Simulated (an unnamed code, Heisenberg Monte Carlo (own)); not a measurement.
## LuCr2Si2: checking a spin model with pencil and paper

The couplings of LuCr2Si2 come from one DFT run. What ordering temperature do they give in mean field, and can the program's values be reproduced by hand?

Program: the unnamed code. Level of theory: PBEsol; plane-wave spin-polarised DFT, collinear, PAW, exchange couplings from one run's states; PAW set soft_1. Results are calculated unless marked as measured.

In doubt: couplings from runs with rigid moments are approximate, which bears on exchange couplings and what follows from them.

### 1. Set-up

Symmetry: I4/mmm, No. 139, tetragonal system. The conventional cell has a = 3.809 Å, b = 3.809 Å, c = 10.610 Å, α = 90.00°, β = 90.00°, γ = 90.00°. Lu has 8 Si at 2.95 Å and 8 Cr at 3.27 Å nearest. Nearest to Cr lie 4 Si at 2.39 Å and 4 Cr at 2.69 Å and 4 Lu at 3.27 Å. Si has 4 Cr at 2.39 Å and 1 Si at 2.41 Å and 4 Lu at 2.95 Å nearest. Farther neighbours are not listed.

### 2. Given

File input.yaml:

```yaml
crystal:
  lattice:
    - [-1.90475, 1.90475, 5.304773]
    - [1.90475, -1.90475, 5.304773]
    - [1.90475, 1.90475, -5.304773]
  atoms:
    - { symbol: Lu, position: [0.0, 0.0, 0.0] }
    - { symbol: Cr, position: [0.75, 0.25, 0.5], spin: 1.5 }
    - { symbol: Cr, position: [0.25, 0.75, 0.5], spin: -1.5 }
    - { symbol: Si, position: [0.613472, 0.613472, 0.0] }
    - { symbol: Si, position: [0.386528, 0.386528, 0.0] }
magnetization:
  spin_polarized: true
kpoints:
  mp_grid: { grid: [14, 14, 14] }
  band_path:
    path:
      - [0.0, 0.0, 0.0]
      - [0.0, 0.0, 0.5]
      - [0.25, 0.25, 0.25]
      - [0.0, 0.5, 0.0]
      - [0.0, 0.0, 0.0]
      - [0.5, 0.5, -0.5]
      - [0.2822316371, 0.7177683629, -0.2822316371]
    npoints: 11
hamiltonian:
  xc: pbesol
  pseudopotentials: { kind: paw, paw: { folder: soft_1 }, xc_functional: pbe }
scf:
  occupations: { method: fermi_dirac, width: 0.1 }
  lower_state_search: "off"
output:
  write_bands: true
  eigenstates:
    nscf_kmesh: { grid: [14, 14, 14] }
    top_band: c62
    exchange_couplings: { magnetic: [{ species: Cr }] }
checkpoint:
  read: ground.run
```

Started as:

```sh
$ dft run input.yaml --threads 4 --pin off --max-ram 8192MiB --backend cpu --events-out ev --progress --plain --runs-dir out
```

Numbers of over 12 decimals in the logs are rounded to 6 here.

The log of the run:

```text
[...]
k-point 0 ↑: bands = [... 27 lower, 13.7723, 13.7723, 14.0645, 14.8416, 15.2571, 15.2571, 16.0786, 17.0156, ... 4 higher]
  k-point 1 ↑: bands = [... 27 lower, 13.6453, 13.8038, 14.1001, 14.9206, 15.1954, 15.2455, 16.0118, 16.4650, ... 4 higher]
  k-point 2 ↑: bands = [... 27 lower, 13.6224, 13.8294, 14.2079, 14.9532, 15.0030, 15.0369, 15.8473, 15.8569, ... 4 higher]
  k-point 243 ↓: bands = [... 27 lower, 13.4556, 13.4556, 13.5769, 15.6429, 15.6429, 15.9999, 16.6361, 17.0324, ... 4 higher]
[key lines of the parts left out:]
SCF converged after 3 iterations
Magnetization: -0.0000 μB (30.5000 up, 30.5000 down)
Free energy (F): -22555.907256 eV
Fermi energy:    14.531818 eV
```

Elapsed: 4.5 min, on 4 threads of Arm Neoverse V2, shared host; peak memory 2.1 GiB; 16 min of CPU time.

No rotation is typed; constrained moments failed or did not fit here, and the run fell back to rigid ones.

This run about the antiferromagnetic state, at rigid moments, gave the couplings below. The convention is E = −Σ J_ij e_i·e_j over ordered pairs of unit vectors, so every pair counts twice and J > 0 favours parallel moments. The Cr atoms that carry the moments see the same couplings, so one of them stands for all; s is +1 for neighbours whose moment is parallel in this state and −1 for opposed ones.

| distance (Å) | neighbours z | s | J (meV) |
| --- | --- | --- | --- |
| 2.69 | 4 | -1 | -17.9 |
| 3.81 | 4 | +1 | 5.16 |
| 5.30 | 2 | -1 | -0.111 |
| 5.39 | 4 | +1 | 0.556 |
| 5.95 | 8 | +1 | 1.28 |
| 6.02 | 8 | -1 | 0.206 |
| 6.53 | 4 | -1 | -1.44 |
| 6.53 | 4 | -1 | -3.11 |
| 7.56 | 8 | -1 | -0.104 |
| 7.62 | 4 | +1 | 0.455 |

Shells beyond 7.62 Å are left out: from this cut on the running sum stays, over the next shells, within 2.5 % of the sum out to 11.4 Å, so closeness to the program's value is partly built in; the exercise shows the formula.

### 3. Mean-field temperature

Replace the neighbours of one spin by their thermal mean, ⟨e_j⟩ = s_j m ẑ. Since each pair enters the energy twice, the spin feels E = −h e_z with h = 2 J₀ m and J₀ = Σ z s J. A classical unit vector in this field has m = L(h/k_BT), and the Langevin function starts as L(x) ≈ x/3. A solution with m ≠ 0 first appears where 2 J₀/(3 k_BT) = 1.

| distance (Å) | z × s × J | term (meV) | running J₀ (meV) | 2 J₀/3k_B (K) |
| --- | --- | --- | --- | --- |
| 2.69 | 4 × (-1) × (-17.9) | 71.6 | 71.6 | 554 |
| 3.81 | 4 × (+1) × (5.16) | 20.6 | 92.2 | 714 |
| 5.30 | 2 × (-1) × (-0.111) | 0.222 | 92.5 | 715 |
| 5.39 | 4 × (+1) × (0.556) | 2.22 | 94.7 | 733 |
| 5.95 | 8 × (+1) × (1.28) | 10.2 | 105 | 812 |
| 6.02 | 8 × (-1) × (0.206) | -1.65 | 103 | 799 |
| 6.53 | 4 × (-1) × (-1.44) | 5.76 | 109 | 844 |
| 6.53 | 4 × (-1) × (-3.11) | 12.4 | 121 | 940 |
| 7.56 | 8 × (-1) × (-0.104) | 0.832 | 122 | 946 |
| 7.62 | 4 × (+1) × (0.455) | 1.82 | 124 | 960 |

With k_B = 0.08617 meV/K: T = 2 × 124.1 / (3 × 0.08617) = 960 K. The program, summing all shells, gives 973 K.

### 4. A check against total energies

The energy of a collinear order is −Σ z s J a spin, with the signs s of that order. Summed by program over every pair out to 11.4 Å, against the free energies of self-consistent runs at a smearing of 0.1 eV (meV a magnetic atom, above «antiferro +−»; q in fractions of the reciprocal vectors of the smallest cell):

| typed order | from the couplings | self-consistent | largest moment (μB) |
| --- | --- | --- | --- |
| ferro ++ | 177 | 79.0 | 0.53 |
| antiferro q=(0,1/2,0) +−+− | 133 | 86.4 | 0.51 |

### 5. Results

- J₀ from the table: 124 meV
- mean-field temperature by hand: 960 K
- mean-field temperature of the program: 973 K

In words: The table gives J₀ = 124 meV and a mean-field temperature of 960 K, 1.3 % from the program's value. Summed by distance, the neighbours at 2.69 Å support the order most, with 71.6 meV. The couplings miss the energies of the other orders by up to 125 %; leaving out the last 1 Å of pairs moves the sums by up to 0.699 meV. Fluctuations lower the estimate: 745 K by Tyablikov, 723 K by Monte Carlo (own code), smoothed heat-capacity peak and 806 K by its susceptibility peak, against 973 K in mean field.

Caveats: In sibling runs with other settings (strain; 6 of 6 at rigid moments) the mean-field temperature, where this order stays the lowest by its couplings, runs from 435 to 1354 K. This exercise is set only for crystals whose listed pairs give the program's mean-field value within 4 %, so that agreement is no test of the method. Temperatures are for classical spins of fixed length. Couplings at rigid moments can miss size and sign. Moments collapsed or turned in other starts, so a Heisenberg model is a rough guide here. The cell is a computed entry of a database, at its computed volume; whether it is the phase that this substance takes at low temperature was not checked, so the results belong to this structure alone. The program's own search for lower states was off in the run that this rests on.

[Logs and program files are shortened in this print: banners, set-up blocks, solver, clock and traceback lines can be left out without a mark of their own.]

[Logs are printed without paths, hosts, clocks, repeated set-up lines and the standing remarks that a program may print on its own settings, such as how far it seeks lower states.]

[Hosts, paths, dates, database ids (printed as entryN), source tags and the programs' standing remarks are cut or masked in the printed files.]

[Where a cell is said to come from a database of computed structures, the database is the Materials Project.]
